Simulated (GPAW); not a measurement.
## Optical response of C

Aim: the dielectric function of C, and the optical constants that follow from it.

Method: DFT, PBE, plane-wave PAW (GPAW data sets), scalar-relativistic, RPA, optical limit, in GPAW 26.7.0.

This is a report of a sequence of runs, with most program output left out.

### 1. The starting structure

The structure is cubic, space group Fd-3m (No. 227). Conventional cell: a = 3.494 Å, b = 3.494 Å, c = 3.494 Å, α = 90.00°, β = 90.00°, γ = 90.00°. Nearest to C lie 4 C at 1.51 Å.

### 2. Ground state

First the ground state: is it a metal or has it a gap?

This step: DFT, PBE, plane-wave PAW (GPAW data sets), scalar-relativistic, ground state (GPAW 26.7.0).

The input, gs.py:

```python
from ase import Atoms
from ase.dft.bandgap import bandgap
from gpaw import GPAW, PW, FermiDirac

atoms = Atoms(['C', 'C'],
              cell=[[0.000000000000, 1.746964478700, 1.746964478700],
                    [1.746964478700, 0.000000000000, 1.746964478700],
                    [1.746964478700, 1.746964478700, 0.000000000000]],
              scaled_positions=[[0.750000000000, 0.750000000000, 0.750000000000],
                                [0.500000000000, 0.500000000000, 0.500000000000]],
              pbc=[True, True, True])
atoms.calc = GPAW(mode=PW(500), xc='PBE', kpts={'size': (11, 11, 11), 'gamma': True},
                  occupations=FermiDirac(0.05), maxiter=150, txt='gs.txt')
print('energy (eV)', atoms.get_potential_energy())
print('Fermi level (eV)', atoms.calc.get_fermi_level())
print('valence electrons', atoms.calc.get_number_of_electrons())
print('gap (eV)', bandgap(atoms.calc, output=None)[0])
print('direct gap (eV)', bandgap(atoms.calc, direct=True, output=None)[0])
atoms.calc.write('gs.gpw')
```

On the command line:

```console
OMP_NUM_THREADS=1 python gs.py
```

Run time: 3.7 s. Hardware: 1 thread of Intel Xeon Platinum 8375C at 2.90GHz (Ice Lake), shared host; peak memory 0.12 GiB.

This step gave:

* energy: -18.10 eV
* Fermi energy: 14.96 eV
* gap on the k-mesh: 4.270 eV
* direct gap on the mesh: 5.770 eV
* electrons: 8

There is a gap, 4.27 eV on this mesh (points off the mesh can give less), so no carriers' term is needed.

### 3. Bands for the response

The response needs many more empty bands than the density does.

This step: DFT, PBE, plane-wave PAW (GPAW data sets), scalar-relativistic, bands at fixed density (GPAW 26.7.0).

The input, nscf.py:

```python
from ase.dft.bandgap import bandgap
from gpaw import GPAW, FermiDirac

calc = GPAW('gs.gpw').fixed_density(kpts={'size': (17, 17, 17), 'gamma': True}, nbands=19, convergence={'bands': 13},
                                    occupations=FermiDirac(0.001), txt='nscf.txt')
print('gap (eV)', bandgap(calc, output=None)[0])
print('direct gap (eV)', bandgap(calc, direct=True, output=None)[0])
print('top band over the Fermi level (eV)', min(calc.get_eigenvalues(kpt=k)[12] for k in range(len(calc.get_ibz_k_points()))) - calc.get_fermi_level())
calc.write('full.gpw', mode='all')
```

On the command line:

```console
OMP_NUM_THREADS=1 python nscf.py
```

Wall time 11 s (1 thread); peak memory 0.15 GiB.

This step gave:

* gap on the k-mesh: 4.275 eV

### 4. Spectrum

The spectrum is a sum over vertical transitions between filled and empty bands at the fixed density, so many empty bands are needed.

This step: DFT, PBE, plane-wave PAW (GPAW data sets), scalar-relativistic, RPA, optical limit (GPAW 26.7.0).

The input, df.py:

```python
from gpaw.response.df import DielectricFunction

df = DielectricFunction('full.gpw', frequencies={'type': 'nonlinear', 'domega0': 0.03, 'omega2': 8},
                        ecut=50,
                        eta=0.15,
                        nbands=13,
                        txt='df.txt')
for direction in ['x']:
    df.get_dielectric_function(xc='RPA', direction=direction, filename=f'df_{direction}.csv')
```

On the command line:

```console
OMP_NUM_THREADS=1 python df.py
```

Run time: 2.8 s. Hardware: 1 thread; peak memory 0.17 GiB.

Numbers from this step:

```
electronic dielectric constant ε∞, mean over x, y and z (by symmetry where fewer were run) : 5.684
main peak of Im epsilon, first axis                                                        : 11.55 eV
```

The Im ε, E ∥ x has structure finer than the step of the table below, so its rows give means over 0.5 eV, whole bins alone (the curve runs from 0 to 14.0 eV). Peaks (eV: height): 11.56: 21.5, 12.18: 21.0.

Values under the direct gap are tails of Lorentzian lines. Im ε, E ∥ x against photon energy; means over each step:

photon energy (eV), Im ε, E ∥ x and a bar:
```
      0.5        0.0 
      1.0        0.0 
      1.5        0.0 
      2.0        0.0 
      2.5        0.0 
      3.0        0.0 
      3.5        0.1 
      4.0        0.1 
      4.5        0.1 
      5.0        0.2 
      5.5        0.3 #
      6.0        1.3 ##
      6.5        1.8 ###
      7.0        2.9 #####
      7.5        2.8 #####
      8.0        3.4 ######
      8.5        3.7 ######
      9.0        4.1 #######
      9.5        5.1 ########
     10.0        5.6 #########
     10.5        7.2 ############
     11.0       10.2 #################
     11.5       18.2 ##############################
     12.0       17.4 #############################
     12.5       14.2 #######################
     13.0        7.0 ############
     13.5        6.5 ###########
```

Re ε, E ∥ x against photon energy:

photon energy (eV), Re ε, E ∥ x and a bar from the least value:
```
      0.0        5.7 #####################
      0.5        5.7 #####################
      1.0        5.7 #####################
      1.5        5.8 #####################
      2.0        5.8 ######################
      2.5        5.9 ######################
      3.0        6.1 ######################
      3.5        6.2 ######################
      4.0        6.5 ######################
      4.5        6.7 #######################
      5.0        7.2 ########################
      5.5        7.8 #########################
      6.0        8.8 ##########################
      6.5        8.2 #########################
      7.0        8.2 #########################
      7.5        8.5 ##########################
      8.0        8.5 ##########################
      8.5        8.6 ##########################
      9.0        8.5 ##########################
      9.5        9.1 ###########################
     10.0        9.6 ###########################
     10.5       10.8 #############################
     11.0       11.2 ##############################
     11.5        9.4 ###########################
     12.0        4.4 ###################
     12.5       -7.8 
     13.0       -3.9 ######
     13.5       -2.3 #########
```

Table of reflectivity at normal incidence, E ∥ x by photon energy; read off at these points:

| photon energy (eV) | reflectivity at normal incidence, E ∥ x (%) |
| --- | --- |
| 0.000 | 16.7 |
| 0.250 | 16.7 |
| 0.500 | 16.8 |
| 0.750 | 16.8 |
| 1.000 | 16.8 |
| 1.250 | 16.9 |
| 1.500 | 17.0 |
| 1.750 | 17.1 |
| 2.000 | 17.2 |
| 2.250 | 17.3 |
| 2.500 | 17.5 |
| 2.750 | 17.7 |
| 3.000 | 17.9 |
| 3.250 | 18.1 |
| 3.500 | 18.3 |
| 3.750 | 18.6 |
| 4.000 | 19.0 |
| 4.250 | 19.3 |
| 4.500 | 19.7 |
| 4.750 | 20.2 |
| 5.000 | 20.8 |
| 5.250 | 21.5 |
| 5.500 | 22.4 |
| 5.750 | 23.4 |
| 6.000 | 24.9 |
| 6.250 | 24.3 |
| 6.500 | 23.8 |
| 6.750 | 25.5 |
| 7.000 | 25.5 |
| 7.250 | 23.8 |
| 7.500 | 25.6 |
| 7.750 | 25.2 |
| 8.000 | 26.1 |
| 8.250 | 25.7 |
| 8.500 | 26.6 |
| 8.750 | 27.1 |
| 9.000 | 27.1 |
| 9.250 | 28.3 |
| 9.500 | 29.5 |
| 9.750 | 29.3 |
| 10.000 | 30.5 |
| 10.250 | 32.0 |
| 10.500 | 33.4 |
| 10.750 | 36.8 |
| 11.000 | 37.2 |
| 11.250 | 42.1 |
| 11.500 | 49.6 |
| 11.633 | 51.6 |
| 11.750 | 49.3 |
| 12.000 | 46.7 |
| 12.250 | 56.8 |
| 12.500 | 61.5 |
| 12.585 | 61.9 |
| 12.750 | 61.1 |
| 13.000 | 52.0 |
| 13.250 | 47.0 |
| 13.500 | 44.7 |
| 13.750 | 39.4 |

The Im ε, E ∥ x has structure finer than the step of the table below, so its rows give means over 0.5 eV, whole bins alone (the curve runs from 0 to 14.0 eV). Peaks (eV: height): without local fields 11.56: 22.8, 12.18: 21.0; with local fields 11.56: 21.5, 12.18: 21.0.

Values under the direct gap are tails of Lorentzian lines. The Im ε, E ∥ x by photon energy; means over each step:

| photon energy (eV) | without local fields | with local fields |
| --- | --- | --- |
| 0.5 | 0.00616 | 0.00586 |
| 1.0 | 0.0125 | 0.0119 |
| 1.5 | 0.0194 | 0.0185 |
| 2.0 | 0.0271 | 0.0257 |
| 2.5 | 0.0359 | 0.0341 |
| 3.0 | 0.0467 | 0.0443 |
| 3.5 | 0.0605 | 0.0573 |
| 4.0 | 0.0794 | 0.0751 |
| 4.5 | 0.108 | 0.102 |
| 5.0 | 0.164 | 0.154 |
| 5.5 | 0.371 | 0.349 |
| 6.0 | 1.39 | 1.30 |
| 6.5 | 1.97 | 1.85 |
| 7.0 | 3.06 | 2.85 |
| 7.5 | 3.04 | 2.84 |
| 8.0 | 3.63 | 3.38 |
| 8.5 | 4.01 | 3.72 |
| 9.0 | 4.43 | 4.14 |
| 9.5 | 5.49 | 5.08 |
| 10.0 | 6.06 | 5.65 |
| 10.5 | 7.80 | 7.18 |
| 11.0 | 11.2 | 10.2 |
| 11.5 | 19.5 | 18.2 |
| 12.0 | 17.8 | 17.4 |
| 12.5 | 13.7 | 14.2 |
| 13.0 | 6.93 | 7.01 |
| 13.5 | 6.54 | 6.47 |

Values under the direct gap are tails of Lorentzian lines. Table of loss function −Im 1/ε at q → 0, E ∥ x by energy loss; read off at these points:

| energy loss (eV) | loss function −Im 1/ε at q → 0, E ∥ x |
| --- | --- |
| 0.00 | 0 |
| 0.50 | 1.8e-4 |
| 1.00 | 3.6e-4 |
| 1.50 | 5.5e-4 |
| 2.00 | 7.5e-4 |
| 2.50 | 9.6e-4 |
| 3.00 | 0.00120 |
| 3.50 | 0.00146 |
| 4.00 | 0.00179 |
| 4.50 | 0.00223 |
| 5.00 | 0.00295 |
| 5.50 | 0.00503 |
| 6.00 | 0.0136 |
| 6.50 | 0.0223 |
| 7.00 | 0.0426 |
| 7.50 | 0.0357 |
| 8.00 | 0.0408 |
| 8.50 | 0.0419 |
| 9.00 | 0.0462 |
| 9.50 | 0.0475 |
| 9.68 | 0.0497 |
| 10.00 | 0.0450 |
| 10.50 | 0.0420 |
| 11.00 | 0.0440 |
| 11.50 | 0.0399 |
| 11.87 | 0.0665 |
| 12.00 | 0.0567 |
| 12.50 | 0.0549 |
| 13.00 | 0.113 |
| 13.50 | 0.137 |
| 13.69 | 0.153 |

Optical constants at common wavelengths, from n + ik = √ε:

| wavelength (nm) | n | k | R (%) | 1/α |
| --- | --- | --- | --- | --- |
| 1064 | 2.40 | 0.003 | 16.9 | 29 µm |
| 800 | 2.40 | 0.004 | 17.0 | 16 µm |
| 633 | 2.42 | 0.005 | 17.2 | 9.7 µm |
| 532 | 2.43 | 0.006 | 17.4 | 6.6 µm |
| 405 | 2.47 | 0.009 | 17.9 | 3.5 µm |
| 365 | 2.49 | 0.011 | 18.2 | 2.7 µm |
| 193 | 2.83 | 0.295 | 23.3 | 52 nm |

Below the direct gap, k and the depth come from the tails of the Lorentzian lines, not from transitions.

Rows near the edge hang on the gap, which this functional as a rule makes too small, and phonon-assisted absorption is left out.

### 5. What came out

```yaml
electronic_dielectric_constant_eps_infinity_mean_over_x_y_and_z_by_symmetry_where_fewer_were_run_rpa: 5.68
main_peak_of_im_epsilon_first_axis: 11.6 eV
```

What this shows: At this level (PBE, RPA) C has ε∞ = 5.68 and n = 2.39 at 1550 nm, and Im ε peaks at 11.6 eV. On the mesh the gap is 4.27 eV and the least direct gap 5.77 eV, so on this mesh the band edges lie at different points. Local fields change the static value along x from 5.83 to 5.68 (-3 %). Distinct maxima of Im ε, read by a parabola through the highest points, lie at 6.99 eV (3.3), 11.55 eV (22) and 12.20 eV (21). Excitons and phonon-assisted transitions are missing; PBE gaps are as a rule too small, which pulls the onset down and ε∞ up. The sum runs over mesh points, so small or evenly spaced maxima can still be ripples of the mesh. The atoms keep their fractional positions in the strained cell; they aren't relaxed.

[Machine, clock and banner lines and Python warnings are left out of the logs.]

[Logs are printed without paths, hosts, clocks, repeated set-up lines and the standing remarks that a program may print on its own settings, such as how far it seeks lower states.]

[Hosts, paths, dates, database ids (printed as entryN), source tags and the programs' standing remarks are cut or masked in the printed files.]
